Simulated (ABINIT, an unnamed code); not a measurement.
# Ca2FeH6 (Fm-3m): Bethe-Salpeter spectra with ABINIT, part 2 of 2

Wanted: excitons and ε₂ of Ca2FeH6 (Fm-3m).

ABINIT 10.8.3.22 (patched build) and the unnamed code; LDA and many-body steps on it, plane waves. Known limits of the many-body steps: not at the basis limit; no spin polarisation; d states lean on the start; coarse k mesh; bindings not settled in the k mesh.

So far. Step 9 (Dielectric constant by perturbation theory): The field response gives a mean ε∞ of 4.99, which the model screening below takes as its input. Step 11 (Empty states on the mesh, 4×4×4 mesh, 42 bands): On this mesh the gap is 1.248 eV.

### Step 12. Denser, shifted k mesh (4×4×4)

This step: Bethe-Salpeter equation on LDA with a scissors shift, plane waves, norm-conserving pseudopotentials.

Contents of run.abi:

```
acell 3*1.0 Angstrom
rprim 
  0.000000000000 3.496077550000 3.496077550000
  3.496077550000 0.000000000000 3.496077550000
  3.496077550000 3.496077550000 0.000000000000
ntypat 3
znucl 20 26 1
natom 9
typat 1 1 2 3 3 3 3 3 3
xred 
  0.250000000000 0.250000000000 0.250000000000
  0.750000000000 0.750000000000 0.750000000000
  0.000000000000 0.000000000000 0.000000000000
  0.771967350000 0.228032650000 0.228032650000
  0.228032650000 0.771967350000 0.771967350000
  0.228032650000 0.771967350000 0.228032650000
  0.771967350000 0.228032650000 0.771967350000
  0.228032650000 0.228032650000 0.771967350000
  0.771967350000 0.771967350000 0.228032650000
pp_dirpath "pseudos"
pseudos "Ca.upf, Fe.upf, H.upf"
ecut 39
ngkpt 4 4 4
nshiftk 1
shiftk 0.11 0.21 0.31
kptopt 3
chksymbreak 0
istwfk *1
occopt 1
irdwfk 1
optdriver 99
bs_calctype 1
mbpt_sciss 1.151 eV
bs_loband 14
nband 31
bs_exchange_term 1
bs_coulomb_term 21
bs_coupling 0
bs_algorithm 2
bs_freq_mesh 0 8 0.05 eV
zcut 0.15 eV
ecuteps 3
ecutwfn 19.5
inclvkb 2
mdf_epsinf 4.99
irdden 1
bs_haydock_niter 300
bs_haydock_tol -0.02 0
indata_prefix "in"
outdata_prefix "out"
tmpdata_prefix "tmp"
```

Launch:

```bash
$ abinit run.abi > log
```

Numbers from this step:

```yaml
direct_gap_of_the_transition_levels: 2.406 eV
transitions_in_the_window: 5120
coulomb_term_of_one_mesh_cell: 0.4656 eV
```

The ε₂ has structure finer than the step of the table below, so its rows give means over 0.25 eV, whole bins alone (the curve runs from 0 to 7.95 eV). Peaks (eV: height): BSE 5.100: 9.26, 7.250: 6.48; no electron-hole interaction 6.350: 8.98; Kohn-Sham, no shift 5.200: 8.97, 7.650: 5.96.

Mean over the three Cartesian directions of q; broadening 0.15 eV; transition window only. Limits: finite bands, cutoff and mesh; no spin polarisation; d states lean on the start; exciton not shown settled in the k mesh. ε₂ against photon energy; means over each step:

```
photon energy (eV)      BSE  no electron-hole interaction  Kohn-Sham, no shift
              0.25  0.00979                       0.00586               0.0127
              0.50   0.0200                        0.0119               0.0263
              0.75   0.0310                        0.0183               0.0420
              1.00   0.0436                        0.0252               0.0625
              1.25   0.0588                        0.0331               0.0946
              1.50   0.0781                        0.0422                0.165
              1.75    0.106                        0.0535                0.333
              2.00    0.153                        0.0681                0.505
              2.25    0.265                        0.0899                0.560
              2.50    0.504                         0.130                0.668
              2.75    0.782                         0.232                 1.34
              3.00     1.08                         0.424                 1.48
              3.25     1.81                         0.553                 1.31
              3.50     1.69                         0.577                 2.08
              3.75     1.35                         0.872                 3.81
              4.00     1.96                          1.58                 4.38
              4.25     3.96                          1.31                 4.16
              4.50     6.93                          1.54                 5.27
              4.75     6.83                          2.63                 6.98
              5.00     8.42                          4.40                 8.16
              5.25     8.46                          4.15                 8.38
              5.50     7.11                          4.49                 5.79
              5.75     6.03                          5.89                 4.68
              6.00     5.17                          7.54                 4.06
              6.25     4.97                          8.60                 3.93
              6.50     4.49                          7.42                 4.52
              6.75     4.03                          5.13                 5.26
              7.00     4.83                          4.48                 5.31
              7.25     6.17                          3.91                 4.72
              7.50     5.28                          4.07                 5.10
              7.75     4.82                          4.94                 5.63
```

### Step 13. The runs together

```
                                   run   mesh  transitions  broadening (eV)  direct gap (eV)  lowest state (eV)  binding (eV)  mesh cell's term (eV)  tallest peak (eV)  height
                              excitons  2×2×2          576             0.15            2.366              1.194         1.172                  0.919               5.20    12.9
            triplet (no exchange term)  2×2×2          240             0.15            2.366              1.208         1.158                  0.919                  -       -
                   beyond Tamm-Dancoff  2×2×2          240             0.15            2.366              1.220         1.146                  0.919               5.25    12.1
RPA with local fields (no direct term)  2×2×2          576             0.15            2.366                  -             -                      -               6.15    9.91
                       model screening  2×2×2          576             0.15            2.366                  -             -                  0.931               5.20    12.8
        denser, shifted k mesh (4×4×4)  4×4×4         5120             0.15            2.406                  -             -                  0.466               5.10    9.26
```

### Step 14. Summary of results

```yaml
excitons: lowest state 1.194 eV (not settled in the k mesh)
triplet_no_exchange_term: lowest state 1.208 eV (not settled in the k mesh)
beyond_tamm_dancoff: lowest state 1.220 eV (not settled in the k mesh)
rpa_with_local_fields_no_direct_term: tallest peak 6.2 eV
model_screening: tallest peak 5.2 eV
denser_shifted_k_mesh_4x4x4: tallest peak 5.1 eV
```

What this shows: On the 2×2×2 mesh the lowest exciton lies at 1.194 eV, 1.172 eV below the direct gap; one cell of the mesh carries a screened Coulomb term of 0.92 eV, so this binding is not shown settled. Triplet (no exchange term), against «excitons (2×2×2)»: the lowest state moves by +0.014 eV (keys changed: bs_loband, nband, bs_exchange_term and bs_freq_mesh). Triplets are dark. Beyond Tamm-Dancoff, against «excitons (2×2×2)»: the lowest state moves by +0.026 eV (keys changed: bs_loband, nband, bs_coupling and bs_freq_mesh). RPA with local fields (no direct term), against «excitons (2×2×2)»: the tallest peak goes from 5.20 eV to 6.15 eV (keys changed: bs_coulomb_term, bs_algorithm, bs_haydock_niter and bs_haydock_tol). Model screening, against «excitons (2×2×2)»: the tallest peak stays (keys changed: bs_coulomb_term, bs_algorithm, irdscr, mdf_epsinf, irdden, bs_haydock_niter and bs_haydock_tol). Denser, shifted k mesh (4×4×4), against «model screening (2×2×2)»: the tallest peak goes from 5.20 eV to 5.10 eV (keys changed: ngkpt, shiftk, kptopt, nband, ecuteps and the band window). For «beyond Tamm-Dancoff» the program prints the energy to 0.01 eV alone, so further digits and smaller shifts mean nothing. A rigid shift treats all transitions alike. In the G0W0 table the openings from the upper filled bands to the empty bands at the same k run from +1.15 to +1.53 eV (median +1.53), where the shift is +1.15 eV, so peaks stand off by such differences. Lines within a few meV of each other can be one level split by numerical noise, or distinct levels. Screening is static and electronic alone, and only transitions inside the band window count. The 2×2×2 mesh is coarse for this cell, which bears on the long-range parts of exchange and screening. The runs have no spin polarisation. For a closed low-spin shell that is the natural state; where a d or f shell is open it is a constraint, and the gap is then not the crystal's own. With d states at the gap, one-shot GW leans hard on its start.

[Paths, hosts, dates, memory and timing lines, banners, echoed tables and standing remarks are left out of the program output.]

[Logs are printed without paths, hosts, clocks, repeated set-up lines and the standing remarks that a program may print on its own settings, such as how far it seeks lower states.]

[Runs of the session that timed out or met a known fault of the program may be left out.]

[Hosts, paths, dates, database ids (printed as entryN), source tags and the programs' standing remarks are cut or masked in the printed files.]

[G0W0 gaps are taken among the corrected bands and points alone; a level outside them can change the order at an edge.]

[Where the unnamed code stands beside ABINIT at settings called matched, ABINIT's density can come from a denser mesh and the files from another edition; pairs whose starting gaps differed by over 0.03 eV were left out, so agreement reads better than it is.]
